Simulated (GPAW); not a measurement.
# Calculated records

**Optical response of MgS (Niningerite)**

The structure is cubic, space group Fm-3m (No. 225). Conventional cell: a = 5.203 Å, b = 5.203 Å, c = 5.203 Å, α = 90.00°, β = 90.00°, γ = 90.00°. Nearest to S lie 6 Mg at 2.60 Å. Mg has 6 S at 2.60 Å nearest. Farther neighbours and most contacts between anions are not listed.

* method: DFT, PBE, plane-wave PAW (GPAW data sets), scalar-relativistic, RPA, optical limit (and 2 further levels or steps)
* program: GPAW 26.7.0
* settings of one run: response mesh 12×12×12, line width 0.1 eV, local field cutoff 60 eV, cutoff 500 eV, RPA kernel
* cost: 3 runs, 44 s in all on 1 thread of Arm Neoverse V1, shared host (the runs of this entry)
* notes: Excitons and phonon-assisted transitions are missing; PBE gaps are as a rule too small, which pulls the onset down and ε∞ up. Distinct maxima of Im ε, read by a parabola through the highest points, lie at 5.27 eV (7.7), 5.80 eV (12), 6.25 eV (15) and 6.91 eV (7.2).
* electronic dielectric constant ε∞, mean over x, y and z (by symmetry where fewer were run) (RPA): 5.01
* main peak of Im epsilon, first axis: 6.25 eV
* centre of weight of the strongest loss peak in the window, first axis: 17.7 eV

At this level (PBE, RPA) MgS has ε∞ = 5.01 and n = 2.25 at 1550 nm, and Im ε peaks at 6.2 eV. On the mesh the gap is 2.79 eV and the least direct gap 3.72 eV, so on this mesh the band edges lie at different points.

[Hosts, paths, dates, database ids (printed as entryN), source tags and the programs' standing remarks are cut or masked in the printed files.]
